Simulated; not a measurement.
# Phonon deformation potentials of the T₂ mode in zinc-blende AlN and its shift with stress in a (001) film

## Problem

A thin film of zinc-blende AlN grown on a cubic substrate is usually strained, and its Raman lines move with the strain. To read a stress from a line, one needs the phonon deformation potentials of the threefold optical mode T₂ at the zone centre. Here they are taken from two computed cells under biaxial strain in the (001) plane, then tested on another kind of load, uniaxial stress along [001].

All frequencies are harmonic ones computed in the local density approximation (LDA), without the macroscopic electric field of the polar mode. Starting structures of one or more of the runs came from the Materials Project.

| quantity | symbol | value | unit | origin |
| --- | --- | --- | --- | --- |
| frequency of the triplet at rest | $\omega_0$ | 664.97 | cm⁻¹ | computed [1] |
| imposed strain along [001] | $\varepsilon$ | 1 | % | imposed in the run |
| strain across the axis | $\varepsilon_t$ | −0.3490 | % | computed [2] |

[1] Computed: unnamed code, plane waves and PAW, LDA, linear response at the zone centre, on cells relaxed at the same level.

[2] Computed: unnamed code, plane waves and PAW, LDA, atoms relaxed at each strain.

The strained film is represented by two cells, free to relax along [001]. The modes were identified by their polarisation vectors.

Rows under biaxial strain in the (001) plane: singlet polarised along [001], doublet across it (computed: unnamed code, plane waves and PAW, LDA, linear response at the zone centre, on cells relaxed at the same level):

| ε across (%) | ε along (%) | σ (GPa, tension +) | singlet (cm⁻¹) | doublet (cm⁻¹) |
| --- | --- | --- | --- | --- |
| −1.000 | 1.076 | −2.965 | 680.55 | 670.01 |
| 1.000 | −1.133 | 2.693 | 649.52 | 659.83 |

1. Derive how the triplet splits under a strain symmetric about [001].
2. Find the two deformation potentials that this strain involves, and the mode Grüneisen parameter.
3. Predict both shifts for uniaxial stress that stretches the crystal by 1 % along [001].
4. Find the shift of the singlet in a (001) film for each GPa of in-plane stress and each per cent of in-plane strain.
5. Judge the prediction of part 3 against a full calculation.

## Force constants in a strained cubic crystal

At the zone centre the two sublattices move rigidly against each other. With relative displacement $u$ and reduced mass $\mu$,

$$\mu\,\omega^2u_i=\sum_jK_{ij}u_j .$$

The first approximation is to keep only the linear effect of strain:

$$\frac{K_{ij}}{\mu}=\omega_0^2\,\delta_{ij}+\sum_{kl}K^{(1)}_{ijkl}\,\varepsilon_{kl}.$$

The twofold rotations about the cube axes remove every coefficient in which an axis label occurs an odd number of times. The threefold rotations and the mirror planes make the remaining ones equal within three classes: $K^{(1)}_{xxxx}=p$, $K^{(1)}_{xxyy}=q$ and $K^{(1)}_{xyxy}=r$. The matrix with eigenvalues $\omega^2-\omega_0^2$ therefore has diagonal elements such as $p\varepsilon_{xx}+q(\varepsilon_{yy}+\varepsilon_{zz})$ and off-diagonal elements such as $2r\varepsilon_{xy}$, the factor 2 coming from the equal terms in $\varepsilon_{xy}$ and $\varepsilon_{yx}$.

For $\varepsilon_{xx}=\varepsilon_{yy}=\varepsilon_t$, $\varepsilon_{zz}=\varepsilon_n$ and no shear, the matrix is diagonal, and $r$ plays no part. With $\tilde p=p/\omega_0^2$, $\tilde q=q/\omega_0^2$ and $\Lambda=(\omega^2-\omega_0^2)/\omega_0^2$, the singlet along [001] and the doublet across it obey

$$\Lambda_s=\tilde p\,\varepsilon_n+2\tilde q\,\varepsilon_t,\qquad
\Lambda_d=\tilde q\,\varepsilon_n+(\tilde p+\tilde q)\,\varepsilon_t,$$

and each frequency is $\omega=\omega_0\sqrt{1+\Lambda}$.

## Potentials from a pair of opposite strains

If $\omega^2$ and $\varepsilon_n$ are expanded in powers of the in-plane strain, the even powers drop out of the difference between the two rows. Taking the tensile row less the compressive one,

$$\Lambda_s^{(001)}=\frac{649.52^2-680.55^2}{664.97^2}=-0.09334,$$

$$\Lambda_d^{(001)}=\frac{659.83^2-670.01^2}{664.97^2}=-0.03062.$$

The strain differences, converted from per cent, are

$$\Delta\varepsilon_t=\frac{1.000-(-1.000)}{100}=0.02000,\qquad
\Delta\varepsilon_n=\frac{-1.133-1.076}{100}=-0.02209.$$

Subtracting the doublet equation from the singlet equation leaves $\Lambda_s-\Lambda_d=(\tilde p-\tilde q)(\varepsilon_n-\varepsilon_t)$, so

$$\tilde p-\tilde q=\frac{-0.09334+0.03062}{-0.02209-0.02000}=1.49.$$

Putting $\tilde p=\tilde q+1.49$ into the singlet equation gives

$$\tilde q=\frac{-0.09334-1.49\times(-0.02209)}{-0.02209+2\times0.02000}
=\frac{-0.06043}{0.01791}=-3.37,$$

$$\tilde p=1.49-3.37=-1.88.$$

Both are negative, as for bonds that soften on stretching. Strain across the polarisation acts more strongly than strain along it.

Under equal strain $\varepsilon$ on all axes, $\Lambda=(\tilde p+2\tilde q)\varepsilon$. The relative frequency change is $\Lambda/2$ and the relative volume change is $3\varepsilon$, hence

$$\gamma=-\frac{d\ln\omega}{d\ln V}=-\frac{\tilde p+2\tilde q}{6}
=-\frac{-1.88+2\times(-3.37)}{6}=1.44.$$

## Uniaxial stress along [001]

Now $\varepsilon_n=\varepsilon=1\,\%$, and the sides contract by the tabulated $\varepsilon_t$. For the singlet,

$$\Lambda_s=(-1.88)(1.000\,\%)+2(-3.37)(-0.3490\,\%)
=-1.880\,\%+2.352\,\%=0.472\,\%,$$

$$\Delta\omega_s=664.97\left(\sqrt{1+0.00472}-1\right)=1.57\ \text{cm}^{-1}.$$

For the doublet,

$$\Lambda_d=(-3.37)(1.000\,\%)+(-5.25)(-0.3490\,\%)
=-3.370\,\%+1.832\,\%=-1.538\,\%,$$

$$\Delta\omega_d=664.97\left(\sqrt{1-0.01538}-1\right)=-5.13\ \text{cm}^{-1}.$$

The singlet rises although the crystal is stretched along its polarisation, because the contraction of the two sides slightly outweighs the stretch.

## Shift of the singlet in a stressed film

The film rows give the stress coefficient directly, with tension positive:

$$\frac{\Delta\omega_s}{\sigma}=\frac{649.52-680.55}{2.693-(-2.965)}
=-5.48\ \text{cm}^{-1}/\text{GPa}.$$

For small $\Lambda$, $\Delta\omega\approx\omega_0\Lambda/2$. For each per cent of in-plane strain this gives

$$\frac{\Delta\omega_s}{\varepsilon_\parallel}=\frac{664.97\times(-0.09334)}{2\times0.02000\times100}
=-15.5\ \text{cm}^{-1}\ \text{per \%}.$$

The doublet moves about a third as much.

These coefficients belong to the transverse singlet, whose wave vector lies in the film plane, as in scattering from a cleaved edge. Backscattering from the (001) face shows the singlet polarised along its wave vector. The macroscopic field raises that line and somewhat changes its potentials, so the coefficient above should not be applied to it unchanged.

## Test against the full calculation

| quantity | this estimate | held against | unit | estimate less reference |
| --- | --- | --- | --- | --- |
| shift of the singlet | 1.57 | 1.35 (a) | cm⁻¹ | +0.220 |
| shift of the doublet | −5.13 | −5.18 (a) | cm⁻¹ | +0.050 |

(a) Full calculation of the withheld runs, as in [1].

The reference is a linear-response calculation at the same LDA level on the uniaxially stressed cell. It tests the symmetry analysis and the linear law, not the accuracy of LDA for real AlN.

The doublet is reproduced to about 1 %. The singlet is too high by 0.22 cm⁻¹, about a sixth of its small shift. That shift is what remains of two opposed contributions of roughly 6 and 8 cm⁻¹, and the miss is only some 3 % of either. Rounding of $\tilde p$ and $\tilde q$ accounts for at most about 0.03 cm⁻¹.

The rest comes from second-order strain terms, which cancel in the fitted pair but remain in a single run at finite tension. Full calculations under uniaxial stress of both signs show that the singlet's frequency curves downward with strain, so the linear law overestimates its rise under tension.

## What limits the accuracy

For a real film, the limiting input is the computed change of frequency with strain, since no measured $p$ or $q$ is at hand to calibrate it. The stress coefficient is proportional to this slope and inversely proportional to the film's stiffness. If LDA errs by a rough 5 to 10 % in the slope, the coefficient errs by about 0.3 to 0.5 cm⁻¹/GPa, and a stress read from the line errs by the same percentage.

The uniaxial singlet is more delicate. Its shift changes by $\omega_0\tilde q\,\delta\varepsilon_t$, so an error of only 3 % in the side contraction moves it by about 0.2 cm⁻¹. The comparison above is free of that error, because prediction and reference share the same strain.

Measured cost of this study's runs, whether or not they are used above (LDA, AlN, 2 atoms, cutoff 420 eV), on shared hosts:

| run | k-mesh | hardware | runs | wall time |
| --- | --- | --- | --- | --- |
| cell relaxation | 10×10×10 | 4 threads of Intel Xeon Platinum 8559C (Emerald Rapids) | 1 | 0.99 s |
| cell relaxation | 12×12×12 | 4 threads of Intel Xeon Platinum 8559C (Emerald Rapids) | 17 | 1.1 to 4.9 s each |
| DFPT phonons | 12×12×12 | 4 threads of Intel Xeon Platinum 8559C (Emerald Rapids) | 17 | 3.4 to 15 s each |
| cell relaxation | 10×10×10 | 4 threads of Arm Neoverse V2 | 1 | 1.2 s |
| cell relaxation | 12×12×12 | 4 threads of Arm Neoverse V2 | 17 | 1.5 to 9.4 s each |
| DFPT phonons | 12×12×12 | 4 threads of Arm Neoverse V2 | 17 | 4.6 to 19 s each |
